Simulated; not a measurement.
# Charge state +1 of Na_i (void) in CaO (Fm-3m)

How does the lattice of CaO (Fm-3m) respond to Na_i (void) at charge +1, and which states lie at the filling edge? The model is a cell of 54 host atoms with 1 Na put in.

Program: an electronic-structure code. Level of theory: plane-wave PAW DFT, r2SCAN; relaxation and single points of a defect supercell at fixed charge in a uniform background. Results are calculated unless marked as measured.

### 1. The starting structure

The cell holds 55 atoms: 27 Ca, 27 O and 1 Na. Its edges and angles: a = 10.173 Å, b = 10.173 Å, c = 10.173 Å, α = 60.0°, β = 60.0°, γ = 60.0°. It derives from CaO (space group Fm-3m). Nearest the centre at fractional (0.083, 0.750, 0.750): Na55 at 0.00 Å, O54 at 2.08 Å, Ca17 at 2.08 Å, Ca5 at 2.08 Å, O16 at 2.08 Å, O12 at 2.08 Å, Ca13 at 2.08 Å, Ca35 at 2.08 Å. The cell carries charge +1.

Known beforehand: the electronic dielectric constant, 3.85, and the static one, 16.67, computed on the host (DFPT, PBEsol, on the r2SCAN cell), and a cell off the functional's own equilibrium shifts the ionic part.

The cell's shortest repeat is 10.2 Å.

### 2. Relaxing the atoms, r2SCAN

Random displacements of about 0.05 Å break the site symmetry at the start, so that the relaxation can reach a distorted minimum if there is one. Forces are taken at one point at (¼, ¼, ¼). The cell holds 1 electron fewer than the neutral one, with a uniform background that keeps it neutral on the whole.

qp1.relax/input.yaml

```yaml
crystal:
  lattice:
    - [0.0, 7.19307716, 7.19307716]
    - [7.19307716, 0.0, 7.19307716]
    - [7.19307716, 7.19307716, 0.0]
  atoms:
    - { symbol: Ca, position: [0.0, 0.0, 0.0] }
    - { symbol: O, position: [0.16666667, 0.16666667, 0.16666667] }
    - { symbol: Ca, position: [0.0, 0.0, 0.33333333] }
    - { symbol: O, position: [0.16666667, 0.16666667, 0.5] }
    - { symbol: Ca, position: [0.0, 0.0, 0.66666667] }
    - { symbol: O, position: [0.16666667, 0.16666667, 0.83333333] }
    - { symbol: Ca, position: [0.0, 0.33333333, 0.0] }
    - { symbol: O, position: [0.16666667, 0.5, 0.16666667] }
    - { symbol: Ca, position: [0.0, 0.33333333, 0.33333333] }
    - { symbol: O, position: [0.16666667, 0.5, 0.5] }
    - { symbol: Ca, position: [0.0, 0.33333333, 0.66666667] }
    - { symbol: O, position: [0.16666667, 0.5, 0.83333333] }
    - { symbol: Ca, position: [0.0, 0.66666667, 0.0] }
    - { symbol: O, position: [0.16666667, 0.83333333, 0.16666667] }
    - { symbol: Ca, position: [0.0, 0.66666667, 0.33333333] }
    - { symbol: O, position: [0.16666667, 0.83333333, 0.5] }
    - { symbol: Ca, position: [0.0, 0.66666667, 0.66666667] }
    - { symbol: O, position: [0.16666667, 0.83333333, 0.83333333] }
    - { symbol: Ca, position: [0.33333333, 0.0, 0.0] }
    - { symbol: O, position: [0.5, 0.16666667, 0.16666667] }
    - { symbol: Ca, position: [0.33333333, 0.0, 0.33333333] }
    - { symbol: O, position: [0.5, 0.16666667, 0.5] }
    - { symbol: Ca, position: [0.33333333, 0.0, 0.66666667] }
    - { symbol: O, position: [0.5, 0.16666667, 0.83333333] }
    - { symbol: Ca, position: [0.33333333, 0.33333333, 0.0] }
    - { symbol: O, position: [0.5, 0.5, 0.16666667] }
    - { symbol: Ca, position: [0.33333333, 0.33333333, 0.33333333] }
    - { symbol: O, position: [0.5, 0.5, 0.5] }
    - { symbol: Ca, position: [0.33333333, 0.33333333, 0.66666667] }
    - { symbol: O, position: [0.5, 0.5, 0.83333333] }
    - { symbol: Ca, position: [0.33333333, 0.66666667, 0.0] }
    - { symbol: O, position: [0.5, 0.83333333, 0.16666667] }
    - { symbol: Ca, position: [0.33333333, 0.66666667, 0.33333333] }
    - { symbol: O, position: [0.5, 0.83333333, 0.5] }
    - { symbol: Ca, position: [0.33333333, 0.66666667, 0.66666667] }
    - { symbol: O, position: [0.5, 0.83333333, 0.83333333] }
    - { symbol: Ca, position: [0.66666667, 0.0, 0.0] }
    - { symbol: O, position: [0.83333333, 0.16666667, 0.16666667] }
    - { symbol: Ca, position: [0.66666667, 0.0, 0.33333333] }
    - { symbol: O, position: [0.83333333, 0.16666667, 0.5] }
    - { symbol: Ca, position: [0.66666667, 0.0, 0.66666667] }
    - { symbol: O, position: [0.83333333, 0.16666667, 0.83333333] }
    - { symbol: Ca, position: [0.66666667, 0.33333333, 0.0] }
    - { symbol: O, position: [0.83333333, 0.5, 0.16666667] }
    - { symbol: Ca, position: [0.66666667, 0.33333333, 0.33333333] }
    - { symbol: O, position: [0.83333333, 0.5, 0.5] }
    - { symbol: Ca, position: [0.66666667, 0.33333333, 0.66666667] }
    - { symbol: O, position: [0.83333333, 0.5, 0.83333333] }
    - { symbol: Ca, position: [0.66666667, 0.66666667, 0.0] }
    - { symbol: O, position: [0.83333333, 0.83333333, 0.16666667] }
    - { symbol: Ca, position: [0.66666667, 0.66666667, 0.33333333] }
    - { symbol: O, position: [0.83333333, 0.83333333, 0.5] }
    - { symbol: Ca, position: [0.66666667, 0.66666667, 0.66666667] }
    - { symbol: O, position: [0.83333333, 0.83333333, 0.83333333] }
    - { symbol: Na, position: [0.083333, 0.75, 0.75] }
  host:
    repeats: [3, 3, 3]
    atoms:
      - { symbol: Ca, position: [0.0, 0.0, 0.0] }
      - { symbol: O, position: [0.5, 0.5, 0.5] }
total_charge: 1
basis:
  ecutwfc: 500
  xc_grid: 2
hamiltonian:
  xc: r2scan
  pseudopotentials: { kind: paw, paw: { folder: soft_1 } }
kpoints:
  mp_grid: { grid: [1, 1, 1], shift: [0.25, 0.25, 0.25] }
scf:
  occupations: { method: fixed }
  max_iter: 60
output:
  forces: true
  charged_corrections:
    epsilon: 3.85
    static_epsilon: 16.67
    defect_position: [0.083333, 0.75, 0.75]
relax:
  f_tol: 0.02
  max_steps: 80
  random_displacement: { amplitude: 0.05, seed: 925 }
checkpoint:
  write: "../qp1.relax.run"
  compress: false
  write_wavefunctions: true
  write_every: 100000
```

Command:

```bash
$ dft run input.yaml --threads 4 --pin off --max-ram 7536MiB --backend cpu --events-out ev --progress --plain --runs-dir out
```

Numbers of over 12 decimals in the logs are rounded to 6 here.

Output:

```text
[... repeated set-up lines and file paths are left out, and long positions are rounded to six places ...]
Engine: dft, aarch64-unknown-linux-gnu
Pseudopotentials: kind: paw
Pseudopotential: Ca, paw, valence charge 10, recommended cutoff 500 eV (meta_gga), soft_1/Ca.paw
Pseudopotential: O, paw, valence charge 6, recommended cutoff 500 eV (meta_gga), soft_1/O.paw
Pseudopotential: Na, paw, valence charge 9, recommended cutoff 500 eV (meta_gga), soft_1/Na.paw
Functional definition: r2SCAN
  parameter k0 = 0.174
  parameter k1 = 0.065
  parameter a1 = 4.9479
  exchange = r2scan_x(k0 = k0, k1 = k1, a1 = a1)
  correlation = r2scan_c
Crystal: 55 atoms, lattice volume = 744.345 Å³
Basis set: ecut = 500 eV, 18883 PW (Γ), exchange–correlation on 150×150×150 points (8 copies of the dense FFT grid, shifted against one another)
Bands: 275, of which v1, the nominal top of the filled ones, is band 220 counted from 1 (219 counted from 0)
Symmetry: 1 space group operations
k-points: 1
Non-local potential: Ca, projectors of the file, l = 0: 3, l = 1: 2, l = 2: 2
Non-local potential: O, projectors of the file, l = 0: 2, l = 1: 2, l = 2: 1
Non-local potential: Na, projectors of the file, l = 0: 3, l = 1: 2, l = 2: 1
PAW form: soft (Blöchl's): semilocal exchange-correlation on the pseudo side does not see the compensation charge
PAW frozen core: Ca, regenerated for the run's functional (the file was generated under x = pbe(κ = 0.804, μ = 0.219515), c = pbe(β = 0.066725))
PAW frozen core: O, regenerated for the run's functional (the file was generated under x = pbe(κ = 0.804, μ = 0.219515), c = pbe(β = 0.066725))
PAW frozen core: Na, regenerated for the run's functional (the file was generated under x = pbe(κ = 0.804, μ = 0.219515), c = pbe(β = 0.066725))
PAW one-centre angular grid: Ca, 302 points (default); XC on 160 Gauss nodes
PAW one-centre angular grid: O, 302 points (default); XC on 160 Gauss nodes
PAW one-centre angular grid: Na, 302 points (default); XC on 317 of its mesh's 2451 points in the sphere
Initial density: superposition of atomic densities (chi_scale 0.1, normalization cell, long waves kept (reshape's long-wave potential 0.20 eV rms))
Initial wavefunctions: pseudopotential atomic-orbital guess
Functional: x = r2scan, c = r2scan; τ floored in thin density (d = 2e-4 eV/Å³)
SCF iter   1: F=—  HF=-66137.761869 eV  |F-HF|=—  |Δ(HF+E_count)|=         —  Δρ=8.84e-2  dr2=5.37e1  dr2_τ=1.30e0  ethr=3.10e-3  ⟨swp⟩=8.0  Hψ=869  notcnv=0  defer=54
preconditioner: auto → Resta (q_TF=auto, 2.499 Å⁻¹)  ε∞=3.1  [insulator: Δε(μ)=2.693 eV  Ē_g=18.260 eV  n_scr=180 (ndim 8)  ℏωp=26.5 eV  f_vac=0.000  ε∞_Penn≈3.1]
SCF iter   2: F=—  HF=-66131.867982 eV  |F-HF|=—  |Δ(HF+E_count)|=    5.89e0  Δρ=3.69e-2  dr2=1.14e1  dr2_τ=1.61e0  ethr=3.10e-3  ⟨swp⟩=4.0  Hψ=531  notcnv=0  defer=51
SCF iter   3: F=—  HF=-66131.457470 eV  |F-HF|=—  |Δ(HF+E_count)|=   4.11e-1  Δρ=1.80e-2  dr2=2.52e0  dr2_τ=1.86e-1  ethr=2.59e-3  ⟨swp⟩=3.0  Hψ=358  notcnv=0  defer=52
SCF iter   4: F=—  HF=-66132.355978 eV  |F-HF|=—  |Δ(HF+E_count)|=   8.99e-1  Δρ=5.77e-3  dr2=2.38e-1  dr2_τ=1.48e-2  ethr=5.73e-4  ⟨swp⟩=3.0  Hψ=521  notcnv=0  defer=51
SCF iter   5: F=—  HF=-66132.414229 eV  |F-HF|=—  |Δ(HF+E_count)|=   5.83e-2  Δρ=2.77e-3  dr2=4.61e-2  dr2_τ=5.58e-3  ethr=5.41e-5  ⟨swp⟩=4.0  Hψ=435  notcnv=0  defer=53
SCF iter   6: F=—  HF=-66132.405949 eV  |F-HF|=—  |Δ(HF+E_count)|=   8.28e-3  Δρ=4.44e-4  dr2=7.88e-4  dr2_τ=1.54e-4  ethr=1.05e-5  ⟨swp⟩=2.0  Hψ=411  notcnv=0  defer=51
SCF iter   7: F=—  HF=-66132.408649 eV  |F-HF|=—  |Δ(HF+E_count)|=   2.70e-3  Δρ=1.36e-4  dr2=9.20e-5  dr2_τ=1.39e-5  ethr=1.79e-7  ⟨swp⟩=2.0  Hψ=496  notcnv=0  defer=53
SCF iter   8: F=—  HF=-66132.408686 eV  |F-HF|=—  |Δ(HF+E_count)|=   3.68e-5  Δρ=7.70e-5  dr2=3.34e-5  dr2_τ=4.39e-6  ethr=2.09e-8  ⟨swp⟩=2.0  Hψ=449  notcnv=0  defer=53
SCF iter   9: F=-66132.408681 eV  HF=-66132.408680 eV  |F-HF|=3.31e-7  |Δ(HF+E_count)|=   5.24e-6  Δρ=1.07e-5  dr2=3.92e-7  dr2_τ=9.99e-8  ethr=2.27e-9  ⟨swp⟩=3.0  Hψ=838  notcnv=0
SCF 1 converged in 9 iterations: F = -66132.408681 eV  dr2 = 3.92e-7
  greatest PAW one-centre occupation: 1.002 electrons in one spin orbital (limit 2), on the Na atom at site 54 (counted from 0), in its partial waves of l = 0
relax step   1: F+E_penalty+E_count = -66132.40868080 eV  Δ(F+E_penalty+E_count) = +0.000e0 eV  max|allowed force component| = 4.122e0 eV/Å  Δτ_max = 0.0000 Å  (9 SCF iters, dr2 threshold 1.00e-5 eV, accepted)
[... the SCF cycles and remarks between the steps are left out from here to the last step ...]
relax step   2: F+E_penalty+E_count = -66134.93383419 eV  Δ(F+E_penalty+E_count) = -2.525e0 eV  max|allowed force component| = 1.236e0 eV/Å  Δτ_max = 0.1949 Å  (6 SCF iters, dr2 threshold 1.00e-4 eV, accepted)
relax step   3: F+E_penalty+E_count = -66135.39251484 eV  Δ(F+E_penalty+E_count) = -4.587e-1 eV  max|allowed force component| = 4.245e-1 eV/Å  Δτ_max = 0.0983 Å  (6 SCF iters, dr2 threshold 9.55e-5 eV, accepted)
relax step   4: F+E_penalty+E_count = -66135.49936774 eV  Δ(F+E_penalty+E_count) = -1.069e-1 eV  max|allowed force component| = 5.005e-2 eV/Å  Δτ_max = 0.0672 Å  (6 SCF iters, dr2 threshold 1.62e-5 eV, accepted)
SCF iter   1: F=—  HF=-66135.499167 eV  |F-HF|=—  |Δ(HF+E_count)|=         —  Δρ=3.31e-4  dr2=4.66e-4  dr2_τ=9.10e-3  ethr=1.66e-6  ⟨swp⟩=5.0  Hψ=601  notcnv=0  defer=53
SCF iter   2: F=—  HF=-66135.499058 eV  |F-HF|=—  |Δ(HF+E_count)|=   1.09e-4  Δρ=1.48e-4  dr2=1.01e-4  dr2_τ=1.55e-5  ethr=1.06e-7  ⟨swp⟩=2.0  Hψ=514  notcnv=0  defer=53
SCF iter   3: F=—  HF=-66135.499077 eV  |F-HF|=—  |Δ(HF+E_count)|=   1.92e-5  Δρ=6.40e-5  dr2=2.39e-5  dr2_τ=3.82e-6  ethr=2.29e-8  ⟨swp⟩=2.0  Hψ=446  notcnv=0  defer=49
SCF iter   4: F=—  HF=-66135.500520 eV  |F-HF|=—  |Δ(HF+E_count)|=   1.44e-3  Δρ=1.44e-5  dr2=1.23e-6  dr2_τ=2.27e-7  ethr=5.44e-9  ⟨swp⟩=2.0  Hψ=446  notcnv=0  defer=49
SCF iter   5: F=—  HF=-66135.500521 eV  |F-HF|=—  |Δ(HF+E_count)|=   7.04e-7  Δρ=4.49e-6  dr2=1.05e-7  dr2_τ=1.96e-8  ethr=2.80e-10  ⟨swp⟩=2.0  Hψ=446  notcnv=0  defer=49
SCF iter   6: F=-66135.500521 eV  HF=-66135.500521 eV  |F-HF|=4.19e-9  |Δ(HF+E_count)|=   5.62e-8  Δρ=1.70e-6  dr2=1.41e-8  dr2_τ=2.06e-9  ethr=2.27e-11  ⟨swp⟩=4.0  Hψ=793  notcnv=0
SCF 5 converged in 6 iterations: F = -66135.500521 eV  dr2 = 1.41e-8
relax step   5: F+E_penalty+E_count = -66135.50052071 eV  Δ(F+E_penalty+E_count) = -1.153e-3 eV  max|allowed force component| = 1.038e-2 eV/Å  Δτ_max = 0.0091 Å  (6 SCF iters, accepted)
NSCF: frozen V_eff on 1 k-points
the band table was solved once a step of the walk had ended and its energy, with any forces and stress, was formed, with the checks that follow a solve (1262 applications of the Hamiltonian). They found nothing against the state; [...]
iter 1 solved again at ethr=3.11e-12 eV; its pass at ethr=3.10e-3 eV (dr2=1.37e-8 eV) is discarded
SCF iter   1: F=—  HF=-66135.500521 eV  |F-HF|=—  |Δ(HF+E_count)|=         —  Δρ=1.70e-6  dr2=1.41e-8  dr2_τ=2.06e-9  ethr=3.11e-12  ⟨swp⟩=3.0  Hψ=984  notcnv=0
SCF iter   2: F=-66135.500521 eV  HF=-66135.500521 eV  |F-HF|=8.73e-10  |Δ(HF+E_count)|=  5.38e-10  Δρ=7.32e-7  dr2=2.34e-9  dr2_τ=5.98e-10  ethr=3.11e-12  ⟨swp⟩=3.0  Hψ=580  notcnv=0
SCF 6 converged in 2 iterations: F = -66135.500521 eV  dr2 = 2.34e-9
NSCF: frozen V_eff on 1 k-points
the band table was solved once a step of the walk had ended and its energy, with any forces and stress, was formed, with the checks that follow a solve (874 applications of the Hamiltonian). They found nothing against the state; [...]
SCF converged after 2 iterations
Free energy (F): -66135.500521 eV
Harris-Foulkes:  -66135.500521 eV  (|F-HF|=8.73e-10)
Internal energy: -66135.500521 eV  (E = F + TS)
E sigma→0 (E₀):  -66135.500521 eV
Fermi energy:    7.502459 eV
--- Per-component energies (eV) ---
  E_band       = -3156.073008
  E_kinetic    = 11640.283932
  E_local      = -25256.633563  (includes V_loc(G=0)·N_el)
  E_nonlocal   = 4096.279775
  E_hartree    = 8418.087814
  E_xc         = -5436.868614
  E_vxc        = -7743.615345  (∫ρ·V_xc dr)
  E_paw        = -28265.099988  (= ΣΔE_a)
  E_vpaw       = -3204.781133  (= ΣTr[D̂ρ^β])
  E_aug_tail   = 0.007079  (compensation charges beyond the density's cutoff)
  E_vtau       = 476.209846  (kinetic-family band-sum trace: ∫τ·v_τ [+ j·A + Jᵃ·Aᵃ] dr)
  E_ewald      = -31324.710309
  E_core_change = -6.846647  (= ΣΔE_core)
  E_smearing   = -0.000000  (= −TS)
  E_closure    = -0.000000  (closes the sum)
  E_deformation_potential = 19.627022  (in the stress; not in F)
  Σ components = -66135.500521   (vs F -66135.500521, Δ=0.00e0)
--- Forces (eV/Å), atoms counted from 1 ---
  atom   1  Ca    -0.00073708     0.00013149     0.00006479
  atom   2  O     -0.00010426     0.00019668     0.00065062
  [... 2 atoms left out ...]
  atom   5  Ca    -0.00318627     0.00424559    -0.00291230
  [... 6 atoms left out ...]
  atom  12  O     -0.00400980     0.00388863    -0.00387515
  atom  13  Ca    -0.00074863    -0.00274756     0.00337849
  [... 2 atoms left out ...]
  atom  16  O     -0.00567838    -0.00667538     0.00704659
  atom  17  Ca     0.00262260     0.00164348     0.00237364
  atom  18  O      0.00304128     0.00190970     0.00307280
  [... 16 atoms left out ...]
  atom  35  Ca     0.00265379    -0.00249940    -0.00031667
  [... 12 atoms left out ...]
  atom  48  O     -0.00077165     0.00032376    -0.00028431
  [... 5 atoms left out ...]
  atom  54  O      0.01043383    -0.01002940    -0.00906272
  atom  55  Na    -0.00243373     0.00969914     0.00532825
  max |Σ_I F_I| component: 3.05e-2 eV/Å
--- Charged-cell corrections in eV (Makov–Payne, q = +1.000 e, ε = 16.670) ---
  F (periodic)     = -66135.500521  (uncorrected; the corrections below are reported, never added to it)
  E_corr1          = +0.137647  (monopole, q²α_M/2εL)
  F Makov-Payne    = -66135.362873  (F + E_corr1; no measured alignment; for a localised charge, not one spread in a band: unchecked)
  no potential alignment in this run, which stands beside a crystal: run the host's input off dft write-host-input, and read the two finished runs by dft place-levels (neither reads a slab, a wire or a sheet, whose cell leaves a vacuum)
--- Band table (eV) ---
  k-point 0: bands = ["-45.4469", "-31.7130", "-31.7093", "-31.7067", [... 267 left out ...] "15.9652", "16.0326", "16.0326", "16.1094"]
--- Relaxed structure (5 steps of the walk, 5 accepted, 0 SCFs on fresh bases) ---
  F+E_penalty+E_count = -66135.50052071 eV   max|allowed force component| = 1.038e-2 eV/Å
  atoms:
    - { symbol: Ca, position: [0.000900, 0.000330, 0.000173] }
    - { symbol: O, position: [0.166491, 0.167156, 0.166998] }
    [... 2 atoms left out ...]
    - { symbol: Ca, position: [-0.010775, 0.033199, 0.655599] }
    [... 6 atoms left out ...]
    - { symbol: O, position: [0.168054, 0.496700, 0.834418] }
    - { symbol: Ca, position: [-0.010704, 0.655749, 0.032938] }
    [... 2 atoms left out ...]
    - { symbol: O, position: [0.168061, 0.834570, 0.496494] }
    - { symbol: Ca, position: [-0.010852, 0.655644, 0.655508] }
    - { symbol: O, position: [0.168021, 0.834509, 0.834383] }
    [... 16 atoms left out ...]
    - { symbol: Ca, position: [0.366532, 0.655764, 0.655682] }
    [... 12 atoms left out ...]
    - { symbol: O, position: [0.832738, 0.499278, 0.832173] }
    [... 5 atoms left out ...]
    - { symbol: O, position: [0.830165, 0.834562, 0.834412] }
    - { symbol: Na, position: [0.083347, 0.750113, 0.749786] }
```

The job ended after 95 s (4 threads of Arm Neoverse V1, shared host; peak memory 1.9 GiB).

Step by step:

| step | energy less that of the first step (eV) | largest force component (eV/Å) |
| --- | --- | --- |
| 1 | 0.0000 | 4.1224 |
| 2 | -2.5252 | 1.2363 |
| 3 | -2.9838 | 0.4245 |
| 4 | -3.0907 | 0.0500 |
| 5 | -3.0918 | 0.0104 |

The atoms that moved most (Å, from the sites as typed, ahead of the random displacement, the mean shift of all atoms taken out):

| atom | dx | dy | dz | length |
| --- | --- | --- | --- | --- |
| Ca17 | -0.160 | -0.159 | -0.160 | 0.276 |
| Ca5 | 0.159 | -0.158 | 0.159 | 0.275 |
| Ca13 | 0.158 | 0.159 | -0.158 | 0.274 |
| Ca35 | -0.158 | 0.159 | 0.158 | 0.274 |
| O16 | -0.017 | -0.016 | 0.017 | 0.029 |
| O54 | 0.016 | -0.016 | -0.016 | 0.028 |
| O12 | -0.016 | 0.017 | -0.016 | 0.028 |
| O18 | 0.016 | 0.016 | 0.016 | 0.028 |

The largest force component ends at 0.0104 eV/Å, within the tolerance of 0.02 eV/Å. The energy fell by 3.09 eV, counted from the randomly displaced start.

Neighbours of Na55 at the end:

| atom | distance (Å) |
| --- | --- |
| O54 | 2.103 |
| O16 | 2.104 |
| O12 | 2.105 |
| O18 | 2.107 |
| Ca17 | 2.350 |
| Ca5 | 2.351 |
| Ca13 | 2.352 |
| Ca35 | 2.352 |

(Part 1 of 2 ends here.)

[Logs are printed without paths, hosts, clocks, repeated set-up lines and the standing remarks that a program may print on its own settings, such as how far it seeks lower states.]

[Hosts, paths, dates, database ids (printed as entryN), source tags and the programs' standing remarks are cut or masked in the printed files.]

[A defect's name tells the site on which it was built; relaxed atoms can leave that site.]

[For some hosts the program warned that the k-mesh of the response run may be too coarse for force constants and the static dielectric constant; such warnings are not shown here.]
